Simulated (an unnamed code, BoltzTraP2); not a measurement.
# Band extrema and thermoelectric coefficients of RaF2

How do electrons and holes move in RaF2? Find the band edges, their curvature and the transport coefficients against doping.

Main program and level: unnamed code; DFT PBE, scalar-relativistic, plane waves, PseudoDojo norm-conserving pseudopotentials.

The database entry behind the starting cell is an old determination (1936), so it need not match the best structure at ambient conditions.

**1. Starting point**

The structure is cubic, space group Fm-3m (No. 225). The conventional cell has a = 6.368 Å, b = 6.368 Å, c = 6.368 Å, α = 90.00°, β = 90.00°, γ = 90.00°. Nearest to Ra lie 8 F at 2.76 Å. F has 4 Ra at 2.76 Å nearest. Farther neighbours and most contacts between anions are not listed.

**2. A first look on a coarse mesh**

A coarse mesh with broad smearing shows cheaply whether there is a gap and how far the cell is from rest. The later settings follow from it.

File input.yaml:

```yaml
crystal:
  lattice:
    - [0.0, 3.184, 3.184]
    - [3.184, 0.0, 3.184]
    - [3.184, 3.184, 0.0]
  atoms:
    - { symbol: Ra, position: [0.0, 0.0, 0.0] }
    - { symbol: F, position: [0.25, 0.25, 0.25] }
    - { symbol: F, position: [0.75, 0.75, 0.75] }
kpoints:
  mp_grid: { grid: [6, 6, 6] }
hamiltonian:
  xc: pbe
  pseudopotentials: { kind: nc, accuracy: standard }
scf:
  occupations: { method: gaussian, width: 0.05 }
output:
  forces: true
  stress: true
  eigenvalues: true
```

The run is started by

```bash
> dft run input.yaml --threads 4 --pin off --max-ram 9216MiB --backend cpu --events-out ev --progress --plain --runs-dir out
```

Numbers of over 12 decimals in the logs are rounded to 6 here.

The program printed:

```text
Engine: dft, x86_64-unknown-linux-gnu
Pseudopotentials: kind: nc
Pseudopotential: Ra, nc, valence charge 20, recommended cutoff 690 eV (normal), Ra.nc.paw
Pseudopotential: F, nc, valence charge 7, recommended cutoff 1142.878222 eV (normal), F.nc.paw (PseudoDojo's, or run here from an input of PseudoDojo's; its table is named by hamiltonian.pseudopotentials.accuracy)
Functional definition: PBE
  parameter kappa = 0.804
  parameter beta = 0.066725
  exchange = pbe_x(kappa = kappa, mu = beta*pi^2/3)
  correlation = pbe_c(beta = beta)
Crystal: 3 atoms, lattice volume = 64.558 Å³
Basis set: ecut = 1142.878222 eV, 5769 PW (Γ), exchange–correlation on 100×100×100 points (8 copies of the dense FFT grid, shifted against one another)
Bands: 21, of which v1, the nominal top of the filled ones, is band 17 counted from 1 (16 counted from 0)
Symmetry: 48 space group operations
Space group: Fm-3m (ITA 225), of the structure as read, at distance tolerance 4.0e-5 Å
k-points: 16 of 216
Non-local potential: Ra, projectors of the file, l = 0: 2, l = 1: 2, l = 2: 2, l = 3: 2
Non-local potential: F, projectors of the file, l = 0: 2, l = 1: 2, l = 2: 1
Initial density: superposition of atomic densities (chi_scale 0.1, normalization cell, long waves kept (reshape's long-wave potential 0.00 eV rms))
Initial wavefunctions: pseudopotential atomic-orbital guess
Functional: x = pbe(κ = 0.804, μ = 0.219515), c = pbe(β = 0.066725)
SCF iter   1: F=—  HF=-5211.547746 eV  |F-HF|=—  |Δ(HF+E_count)|=         —  Δρ=2.19e-1  dr2=2.99e1  ethr=3.10e-3  ⟨swp⟩=20.9  Hψ=3827  notcnv=0
preconditioner: auto → none  [insulator: Δε(μ)=2.596 eV  Ē_g=12.858 eV  σ=0.050 eV  W_gap=1.00  n_scr=14 (ndim 8)  ℏωp=21.7 eV  f_vac=0.026  D(μ)=0.00/eV (n_scr^D=0)  ε∞_Penn≈3.8]
SCF iter   2: F=—  HF=-5206.759783 eV  |F-HF|=—  |Δ(HF+E_count)|=    4.79e0  Δρ=1.63e-1  dr2=1.13e1  ethr=3.10e-3  ⟨swp⟩=7.5  Hψ=1334  notcnv=0  defer=2
SCF iter   3: F=—  HF=-5203.319445 eV  |F-HF|=—  |Δ(HF+E_count)|=    3.44e0  Δρ=2.37e-2  dr2=3.99e-1  ethr=3.10e-3  ⟨swp⟩=5.3  Hψ=841  notcnv=0  defer=3
SCF iter   4: F=—  HF=-5203.261473 eV  |F-HF|=—  |Δ(HF+E_count)|=   5.80e-2  Δρ=1.29e-2  dr2=7.14e-2  ethr=1.17e-3  ⟨swp⟩=4.0  Hψ=779  notcnv=0  defer=1
SCF iter   5: F=—  HF=-5203.247376 eV  |F-HF|=—  |Δ(HF+E_count)|=   1.41e-2  Δρ=9.57e-4  dr2=7.08e-4  ethr=2.10e-4  ⟨swp⟩=3.4  Hψ=776  notcnv=0
SCF iter   6: F=—  HF=-5203.247706 eV  |F-HF|=—  |Δ(HF+E_count)|=   3.30e-4  Δρ=3.04e-4  dr2=2.88e-5  ethr=2.08e-6  ⟨swp⟩=3.0  Hψ=669  notcnv=0
SCF iter   7: F=—  HF=-5203.247662 eV  |F-HF|=—  |Δ(HF+E_count)|=   4.39e-5  Δρ=1.06e-4  dr2=6.38e-6  ethr=8.48e-8  ⟨swp⟩=4.0  Hψ=684  notcnv=0
SCF iter   8: F=—  HF=-5203.247662 eV  |F-HF|=—  |Δ(HF+E_count)|=   7.61e-7  Δρ=1.99e-5  dr2=3.28e-7  ethr=1.88e-8  ⟨swp⟩=2.1  Hψ=495  notcnv=0
SCF iter   9: F=-5203.247661 eV  HF=-5203.247661 eV  |F-HF|=4.52e-8  |Δ(HF+E_count)|=   3.27e-8  Δρ=9.07e-6  dr2=5.49e-8  ethr=2.94e-10  ⟨swp⟩=18.1  Hψ=3146  notcnv=0
SCF 1 converged in 9 iterations: F = -5203.247661 eV  dr2 = 5.49e-8
SCF converged after 9 iterations
Free energy (F): -5203.247661 eV
Harris-Foulkes:  -5203.247661 eV  (|F-HF|=4.52e-8)
Internal energy: -5203.247661 eV  (E = F + TS)
E sigma→0 (E₀):  -5203.247661 eV
Fermi energy:    8.168856 eV
--- Per-component energies (eV) ---
  E_band       = -583.705696
  E_kinetic    = 2270.676278
  E_local      = -4176.439319  (includes V_loc(G=0)·N_el)
  E_nonlocal   = -633.962965
  E_hartree    = 1371.645113
  E_xc         = -825.163700
  E_vxc        = -787.263140  (∫ρ·V_xc dr)
  E_ewald      = -3210.003068
  E_smearing   = -0.000000  (= −TS)
  E_closure    = 0.000000  (closes the sum)
  Σ components = -5203.247661   (vs F -5203.247661, Δ=0.00e0)
--- Forces (eV/Å), atoms counted from 1 ---
  atom   1  Ra    -0.00000000     0.00000000     0.00000000
  atom   2  F     -0.00000000    -0.00000000     0.00000000
  atom   3  F      0.00000000     0.00000000    -0.00000000
  max |Σ_I F_I| component: 7.40e-17 eV/Å
--- Stress (GPa, compression-positive) ---
        1.730924       0.000000       0.000000
        0.000000       1.730924       0.000000
        0.000000      -0.000000       1.730924
  P = ⅓ Tr σ = 1.7309 GPa (17.309 kbar)
--- Band table (eV; the first three rows and the last of 16) ---
  k-point 0: bands = [... 13 lower, 3.6973, 4.9706, 4.9706, 4.9706, 11.2246, 14.9650, 14.9650, 17.0630]
  k-point 1: bands = [... 13 lower, 3.9814, 4.7813, 4.9636, 4.9636, 11.8901, 14.8652, 14.8652, 16.6509]
  k-point 2: bands = [... 13 lower, 4.4302, 4.6059, 4.9801, 4.9801, 13.1960, 14.7652, 14.7652, 15.5292]
  k-point 15: bands = [... 13 lower, 4.7665, 4.7955, 4.8584, 4.9246, 12.5969, 14.9758, 15.6616, 16.2383]
```

Elapsed: 1.3 s, on 4 threads of Intel Xeon Platinum 8375C at 2.90GHz (Ice Lake), shared host; peak memory 0.59 GiB.

This step gave:

```
free energy                         : -5203.2477 eV
pressure                            : 1.731 GPa
energy per atom                     : -1734.4159 eV
volume per atom                     : 21.52 Å³/atom
VBM k                               : 0.1667, 0.3333, -0.5
CBM k                               : 0, 0, 0
gap on the ground-state mesh        : 6.113 eV
direct gap on the ground-state mesh : 6.254 eV
```

The cell starts compressed (1.7 GPa), and the mesh shows a gap of 6.11 eV.

**3. Run at the given cell**

The cell keeps its given size, so that the results do not carry the functional's error in volume. Symmetry or small forces leave the ions in place.

input.yaml: that of step 2 with these lines changed.

```diff
@@ -15,3 +15,3 @@
 scf:
-  occupations: { method: gaussian, width: 0.05 }
+  occupations: { method: gaussian, width: 0.02 }
 output:
@@ -20 +20,2 @@
   eigenvalues: true
+  populations: true
```

The program printed:

```text
[...]
Crystal: 3 atoms, lattice volume = 64.558 Å³
Basis set: ecut = 1142.878222 eV, 5769 PW (Γ), exchange–correlation on 100×100×100 points (8 copies of the dense FFT grid, shifted against one another)
Bands: 21, of which v1, the nominal top of the filled ones, is band 17 counted from 1 (16 counted from 0)
Symmetry: 48 space group operations
[...]
k-points: 16 of 216
[...]
SCF iter   1: F=—  HF=-5211.546645 eV  |F-HF|=—  |Δ(HF+E_count)|=         —  Δρ=2.19e-1  dr2=2.99e1  ethr=3.10e-3  ⟨swp⟩=21.9  Hψ=3915  notcnv=0
[...]
SCF iter   9: F=-5203.247661 eV  HF=-5203.247661 eV  |F-HF|=5.32e-8  |Δ(HF+E_count)|=   1.55e-8  Δρ=9.77e-6  dr2=6.36e-8  ethr=2.94e-10  ⟨swp⟩=16.6  Hψ=3046  notcnv=0
SCF 1 converged in 9 iterations: F = -5203.247661 eV  dr2 = 6.36e-8
SCF converged after 9 iterations
Free energy (F): -5203.247661 eV
[...]
Internal energy: -5203.247661 eV  (E = F + TS)
E sigma→0 (E₀):  -5203.247661 eV
Fermi energy:    8.168302 eV
[...]
--- Stress (GPa, compression-positive) ---
        1.730899       0.000000       0.000000
        0.000000       1.730899      -0.000000
       -0.000000       0.000000       1.730899
  P = ⅓ Tr σ = 1.7309 GPa (17.309 kbar)
--- Band table (eV; the first three rows and the last of 16) ---
  k-point 0: bands = [... 13 lower, 3.6973, 4.9706, 4.9706, 4.9706, 11.2246, 14.9650, 14.9650, 17.0630]
  k-point 1: bands = [... 13 lower, 3.9814, 4.7813, 4.9636, 4.9636, 11.8901, 14.8653, 14.8653, 16.6509]
  k-point 2: bands = [... 13 lower, 4.4302, 4.6059, 4.9801, 4.9801, 13.1960, 14.7652, 14.7652, 15.5292]
  k-point 15: bands = [... 13 lower, 4.7664, 4.7955, 4.8584, 4.9246, 12.5969, 14.9758, 15.6616, 16.2383]
--- Löwdin populations: 3 sites ---
  site symbol       q [e]
     0     Ra     19.0220
     1      F      7.4535
     2      F      7.4535
  spilling = 0.002085 (of n_electrons = 34.000000)
```

Wall time 1.6 s (4 threads); peak memory 0.58 GiB; 5.8 s of CPU time.

At this level the gap is 6.11 eV on the k-mesh of the self-consistent run, which can miss the band edges.

**4. Band mesh and path**

Transport needs the bands over the whole zone. They are solved at fixed density on 16×16×16 points, with empty bands.

input.yaml, the sections that differ from step 3:

```yaml
kpoints:
  mp_grid: { grid: [6, 6, 6] }
  band_path:
    path:
      - [[0.0, 0.0, 0.0], [0.5, 0.0, 0.5], [0.625, 0.25, 0.625]]
      - [[0.375, 0.375, 0.75], [0.0, 0.0, 0.0], [0.5, 0.5, 0.5], [0.5, 0.25, 0.75], [0.5, 0.0, 0.5]]
    npoints: 8
scf:
  occupations: { method: gaussian, width: 0.01 }
  n_extra_bands: 9
output:
  eigenvalues: true
  boltztrap: { nscf_kmesh: [16, 16, 16] }
checkpoint:
  read: start.run
  write: ck
  compress: false
  write_wavefunctions: false
  write_every: 100000
# crystal, hamiltonian: as in step 3
```

The program printed:

```text
Warning: checkpoint.read: basis.xc_grid differs: saved 2, current 1 (points along each axis for each point of the dense box; where the key is left out runs that use forces, runs that use the stress, dielectric runs by a finite field, finite-displacement phonons, runs of phonons.displacement_patterns under a GGA or a meta-GGA, phonons by method: dfpt, dielectric runs by the response, runs on support functions, runs on [...]
[...]
Crystal: 3 atoms, lattice volume = 64.558 Å³
Basis set: ecut = 1142.878222 eV, 5769 PW (Γ)
Bands: 26, of which v1, the nominal top of the filled ones, is band 17 counted from 1 (16 counted from 0)
Symmetry: 48 space group operations
[...]
k-points: 16 of 216
[...]
iter 1 solved again at ethr=9.37e-7 eV; its pass at ethr=3.10e-3 eV (dr2=3.19e-4 eV) is discarded
SCF iter   1: F=—  HF=-5203.247737 eV  |F-HF|=—  |Δ(HF+E_count)|=         —  Δρ=1.18e-5  dr2=8.95e-8  ethr=9.37e-7  ⟨swp⟩=5.9  Hψ=5602  notcnv=0
eigensolver tolerance schedule: the retry pair's looser diagonalisation over-reported the residual by 3560.27 of it (diagonalisation noise at an unbounded share of the residual, at the tolerance the schedule requests for it); recorded, not acted on — ethr = c·dr2/N_el stays at c = 1.0e-1
[...]
SCF iter   2: F=—  HF=-5203.247662 eV  |F-HF|=—  |Δ(HF+E_count)|=   7.54e-5  Δρ=1.02e-5  dr2=3.72e-8  ethr=2.63e-10  ⟨swp⟩=10.3  Hψ=2431  notcnv=0
SCF iter   3: F=-5203.247662 eV  HF=-5203.247662 eV  |F-HF|=1.63e-10  |Δ(HF+E_count)|=   1.02e-8  Δρ=1.87e-6  dr2=7.01e-10  ethr=1.10e-10  ⟨swp⟩=1.2  Hψ=1068  notcnv=0
SCF 1 converged in 3 iterations: F = -5203.247662 eV  dr2 = 7.01e-10
NSCF: frozen V_eff on 50 k-points
[...]
SCF converged after 3 iterations
Free energy (F): -5203.247662 eV
[...]
Internal energy: -5203.247662 eV  (E = F + TS)
E sigma→0 (E₀):  -5203.247662 eV
Fermi energy:    8.168372 eV
[...]
--- Band table (eV; the first three rows and the last of 16) ---
  k-point 0: bands = [... 13 lower, 3.6975, 4.9708, 4.9708, 4.9708, 11.2246, 14.9650, 14.9650, 17.0630, ... 5 higher]
  k-point 1: bands = [... 13 lower, 3.9817, 4.7815, 4.9639, 4.9639, 11.8901, 14.8653, 14.8653, 16.6510, ... 5 higher]
  k-point 2: bands = [... 13 lower, 4.4304, 4.6061, 4.9803, 4.9803, 13.1961, 14.7652, 14.7652, 15.5293, ... 5 higher]
  k-point 15: bands = [... 13 lower, 4.7667, 4.7958, 4.8586, 4.9249, 12.5969, 14.9758, 15.6616, 16.2383, ... 5 higher]
```

Elapsed: 14 s, on 4 threads; peak memory 0.9 GiB; 54 s of CPU time.

Electronic bands along the path, in eV, zero at the Fermi level of the run; v1 is the highest filled band, c1 the lowest empty one:

| point | v4 | v3 | v2 | v1 | c1 | c2 | c3 | c4 |
| --- | --- | --- | --- | --- | --- | --- | --- | --- |
| Γ | -4.47 | -3.20 | -3.20 | -3.20 | 3.06 | 6.80 | 6.80 | 8.89 |
| halfway | -3.96 | -3.95 | -3.10 | -3.10 | 4.61 | 6.14 | 7.40 | 7.57 |
| X | -3.48 | -3.34 | -3.16 | -3.16 | 4.25 | 6.37 | 8.63 | 9.61 |
| halfway | -3.41 | -3.35 | -3.22 | -3.17 | 4.31 | 6.48 | 8.11 | 9.01 |
| U | -3.39 | -3.38 | -3.24 | -3.21 | 4.51 | 6.72 | 7.42 | 8.23 |
| jump to K | -3.39 | -3.38 | -3.24 | -3.21 | 4.51 | 6.72 | 7.42 | 8.23 |
| halfway | -3.83 | -3.74 | -3.28 | -3.06 | 4.80 | 6.46 | 6.54 | 7.91 |
| Γ | -4.47 | -3.20 | -3.20 | -3.20 | 3.06 | 6.80 | 6.80 | 8.89 |
| halfway | -3.91 | -3.54 | -3.20 | -3.20 | 4.38 | 6.63 | 6.63 | 7.99 |
| L | -3.81 | -3.32 | -3.16 | -3.16 | 5.99 | 6.27 | 6.58 | 6.58 |
| halfway | -3.79 | -3.34 | -3.20 | -3.12 | 4.99 | 6.61 | 6.91 | 7.61 |
| W | -3.39 | -3.37 | -3.32 | -3.32 | 4.50 | 7.22 | 7.34 | 7.34 |
| halfway | -3.43 | -3.36 | -3.25 | -3.21 | 4.36 | 6.62 | 7.79 | 8.50 |
| X | -3.48 | -3.34 | -3.16 | -3.16 | 4.25 | 6.37 | 8.63 | 9.61 |

The electronic bands as a text plot (rows in eV, shown from -4.6 to 6.6 only):

```
    6.3 |  +++++   ++++++     +++++             ++  ++        +++
    5.9 |                                       ++++
    5.4 |                                      +    ++
    5.0 |                  ++++++            ++       ++
    4.5 |     +++++++ +++++                 +           ++++++++
    4.0 |    +       +           ++        +                    +
    3.6 |  ++                      ++    ++
    3.1 |++                          ++++
    2.6 |
    2.2 |
    1.7 |
    1.2 |
    0.8 |
    0.3 |
   -0.2 |
   -0.6 |
   -1.1 |
   -1.5 |
   -2.0 |
   -2.5 |
   -2.9 |  ************    **********           ********        *
   -3.4 |****     ***********************************************
   -3.9 |    ******        ********         ************
   -4.3 |*****  ************    ******************     **********
         Γ           X  U|K            Γ         L        W     X
```

On this path the gap is indirect, 6.09 eV, with the valence top between K and Γ and the conduction bottom at Γ. The least direct gap is 6.25 eV.

**5. Locating the extrema**

An extremum need not lie on a mesh point. Small steps around each candidate give slope and curvature, and a Newton step moves towards the true extremum.

input.yaml, the sections that differ from step 4:

```yaml
kpoints:
  mp_grid: { grid: [6, 6, 6] }
output:
  eigenvalues: true
  eigenstates:
    kpoints:
      - [0.0, 0.25, -0.25]
      - [0.0, 0.277063294, -0.222936706]
      - [0.027063294, 0.25, -0.222936706]
      - [0.027063294, 0.277063294, -0.25]
      - [0.019136639, 0.269136639, -0.211726723]
      - [-0.019136639, 0.269136639, -0.25]
      - [0.019136639, 0.288273277, -0.230863361]
      - [-0.019136639, 0.25, -0.230863361]
      - [0.038273277, 0.269136639, -0.230863361]
      - [0.0, 0.230863361, -0.230863361]
      - [0.0, 0.222936706, -0.277063294]
      - [-0.027063294, 0.25, -0.277063294]
      - [-0.027063294, 0.222936706, -0.25]
      - [-0.019136639, 0.230863361, -0.288273277]
      - [0.019136639, 0.230863361, -0.25]
      - [-0.019136639, 0.211726723, -0.269136639]
      - [0.019136639, 0.25, -0.269136639]
      - [-0.038273277, 0.230863361, -0.269136639]
      - [0.0, 0.269136639, -0.269136639]
# crystal, hamiltonian, scf, checkpoint: as in step 4
```

The program printed:

```text
[...]
Crystal: 3 atoms, lattice volume = 64.558 Å³
Basis set: ecut = 1142.878222 eV, 5769 PW (Γ)
Bands: 26, of which v1, the nominal top of the filled ones, is band 17 counted from 1 (16 counted from 0)
Symmetry: 48 space group operations
[...]
k-points: 16 of 216
[...]
SCF iter   3: F=-5203.247662 eV  HF=-5203.247662 eV  |F-HF|=1.63e-10  |Δ(HF+E_count)|=   1.02e-8  Δρ=1.87e-6  dr2=7.01e-10  ethr=1.10e-10  ⟨swp⟩=1.2  Hψ=1068  notcnv=0
SCF 1 converged in 3 iterations: F = -5203.247662 eV  dr2 = 7.01e-10
[...]
SCF converged after 3 iterations
Free energy (F): -5203.247662 eV
[...]
Internal energy: -5203.247662 eV  (E = F + TS)
E sigma→0 (E₀):  -5203.247662 eV
Fermi energy:    8.168372 eV
[...]
--- Band table (eV; the first three rows and the last of 16) ---
  k-point 0: bands = [... 13 lower, 3.6975, 4.9708, 4.9708, 4.9708, 11.2246, 14.9650, 14.9650, 17.0630, ... 5 higher]
  k-point 1: bands = [... 13 lower, 3.9817, 4.7815, 4.9639, 4.9639, 11.8901, 14.8653, 14.8653, 16.6510, ... 5 higher]
  k-point 2: bands = [... 13 lower, 4.4304, 4.6061, 4.9803, 4.9803, 13.1961, 14.7652, 14.7652, 15.5293, ... 5 higher]
  k-point 15: bands = [... 13 lower, 4.7667, 4.7958, 4.8586, 4.9249, 12.5969, 14.9758, 15.6616, 16.2383, ... 5 higher]
```

Run time: 2.4 s. Hardware: 4 threads; peak memory 0.57 GiB; 9.1 s of CPU time.

**6. Locating the extrema**

input.yaml, the sections that differ from step 5:

```yaml
output:
  eigenvalues: true
  eigenstates:
    kpoints:
      - [0.0, 0.243771773, -0.243771773]
      - [0.0, 0.252792871, -0.234750675]
      - [0.009021098, 0.243771773, -0.234750675]
      - [0.009021098, 0.252792871, -0.243771773]
      - [0.00637888, 0.250150652, -0.231014014]
      - [-0.00637888, 0.250150652, -0.243771773]
      - [0.00637888, 0.256529532, -0.237392893]
      - [-0.00637888, 0.243771773, -0.237392893]
      - [0.012757759, 0.250150652, -0.237392893]
      - [0.0, 0.237392893, -0.237392893]
      - [0.0, 0.234750675, -0.252792871]
      - [-0.009021098, 0.243771773, -0.252792871]
      - [-0.009021098, 0.234750675, -0.243771773]
      - [-0.00637888, 0.237392893, -0.256529532]
      - [0.00637888, 0.237392893, -0.243771773]
      - [-0.00637888, 0.231014014, -0.250150652]
      - [0.00637888, 0.243771773, -0.250150652]
      - [-0.012757759, 0.237392893, -0.250150652]
      - [0.0, 0.250150652, -0.250150652]
# crystal, kpoints, hamiltonian, scf, checkpoint: as in step 5
```

The program printed:

```text
[...]
Crystal: 3 atoms, lattice volume = 64.558 Å³
Basis set: ecut = 1142.878222 eV, 5769 PW (Γ)
Bands: 26, of which v1, the nominal top of the filled ones, is band 17 counted from 1 (16 counted from 0)
Symmetry: 48 space group operations
[...]
k-points: 16 of 216
[...]
--- Band table (eV; the first three rows and the last of 16) ---
  k-point 0: bands = [... 13 lower, 3.6975, 4.9708, 4.9708, 4.9708, 11.2246, 14.9650, 14.9650, 17.0630, ... 5 higher]
  k-point 1: bands = [... 13 lower, 3.9817, 4.7815, 4.9639, 4.9639, 11.8901, 14.8653, 14.8653, 16.6510, ... 5 higher]
  k-point 2: bands = [... 13 lower, 4.4304, 4.6061, 4.9803, 4.9803, 13.1961, 14.7652, 14.7652, 15.5293, ... 5 higher]
  k-point 15: bands = [... 13 lower, 4.7667, 4.7958, 4.8586, 4.9249, 12.5969, 14.9758, 15.6616, 16.2383, ... 5 higher]
[key lines of the parts left out:]
SCF converged after 3 iterations
Free energy (F): -5203.247662 eV
Fermi energy:    8.168372 eV
```

Run time: 2.4 s. Hardware: 4 threads; peak memory 0.57 GiB.

(Continued in part 2 of 2.)

[Launcher and loader lines and one remark on files are left out of these logs.]

[Logs are printed without paths, hosts, clocks, repeated set-up lines and the standing remarks that a program may print on its own settings, such as how far it seeks lower states.]

[Hosts, paths, dates, database ids (printed as entryN), source tags and the programs' standing remarks are cut or masked in the printed files.]
